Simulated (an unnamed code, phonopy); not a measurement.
## RbBr (Fm-3m): thermal expansion from first principles

It takes space group Fm-3m (No. 225, cubic). Conventional cell: a = 7.254 Å, b = 7.254 Å, c = 7.254 Å, α = 90.00°, β = 90.00°, γ = 90.00°. Rb has 6 Br at 3.63 Å nearest. Nearest to Br lie 6 Rb at 3.63 Å. Farther neighbours and most contacts between anions are not listed.

```
Rb Br
1.0
     0.00000    3.62687    3.62687
     3.62687    0.00000    3.62687
     3.62687    3.62687    0.00000
Rb Br
1 1
Direct
  0.00000 0.00000 0.00000
  0.50000 0.50000 0.50000
```

| Property | Result |
| --- | --- |
| method | DFT RPBE, scalar-relativistic, plane waves, PAW |
| program | unnamed code and phonopy 4.10.0 |
| settings of one run | cutoff 487.2 eV, 6×6×6 k-mesh, fixed occupations, highest temperature 500 K, 2×2×2 q-mesh |
| cost | 6 runs, 2.3 min in all on 4 threads of Intel Xeon Platinum 8488C (Sapphire Rapids), shared host (the runs of this entry) |
| notes | The database entry behind the starting cell differs from later determinations by our own check (about 0.5 % short). The program’s warnings: thermal expansion settings. Between 298.15 and 500 K the bulk modulus falls by 82 % and the Grüneisen parameter grows; in this range the quasi-harmonic approximation, which lacks anharmonicity at fixed volume, tends to overshoot. |
| settings of these figures | RPBE, 487.2 eV, k 6×6×6, q 2×2×2 |
| volume expansion coefficient at 298 K | 247.8 1e-6/K |
| C_P at 298 K | 28.29 J/mol-atom/K |
| entropy at 298 K | 61.40 J/mol-atom/K |
| isothermal bulk modulus at 298 K | 6.247 GPa |
| Grüneisen parameter at 298 K | 1.901 |
| volume at 298 K | 50.59 Å³/atom |
| principal linear expansion coefficients at 298 K | 82.6, 82.6, 82.6 1e-6/K |

Near room temperature RbBr expands by 248 × 10⁻⁶/K in volume by RPBE, with C_P = 28.3 J/(mol K) per mole of atoms and B_T = 6.25 GPa. At some temperatures (first at 500 K) the program's own estimate of the fit error is large against the linear coefficients, so those rows are unreliable.

[Logs are printed without paths, hosts, clocks, repeated set-up lines and the standing remarks that a program may print on its own settings, such as how far it seeks lower states.]

[Hosts, paths, dates, database ids (printed as entryN), source tags and the programs' standing remarks are cut or masked in the printed files.]

[A step with changed settings may run another functional than the one named; its input shows which.]
